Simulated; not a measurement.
```
! title: Beyond Born charges in NaCl
! method: DFT PBE, scalar-relativistic, plane waves, norm-conserving pseudopotentials
! program: unnamed code
! settings of one run: cutoff 1197.3 eV, 4×4×4 k-mesh, fixed occupations
! cost: 3 runs, 12 s in all on 8 threads of Arm Neoverse V1, shared host (the runs of this entry)
! notes: The database entry behind the starting cell differs from later determinations by our own check (an axis about 0.4 % short against later determinations).
! largest quadrupole component, 8×8×8 mesh: 0 e·Å
! largest clamped-ion piezoelectric component: 0 C/m²
CELL_PARAMETERS angstrom
0.00000 2.81000 2.81000
2.81000 0.00000 2.81000
2.81000 2.81000 0.00000
ATOMIC_POSITIONS crystal
Na 0.00000 0.00000 0.00000
Cl 0.50000 0.50000 0.50000
```

[Launcher and loader lines and one remark on files are left out of these logs.]

[Logs are printed without paths, hosts, clocks, repeated set-up lines and the standing remarks that a program may print on its own settings, such as how far it seeks lower states.]

[Hosts, paths, dates, database ids (printed as entryN), source tags and the programs' standing remarks are cut or masked in the printed files.]
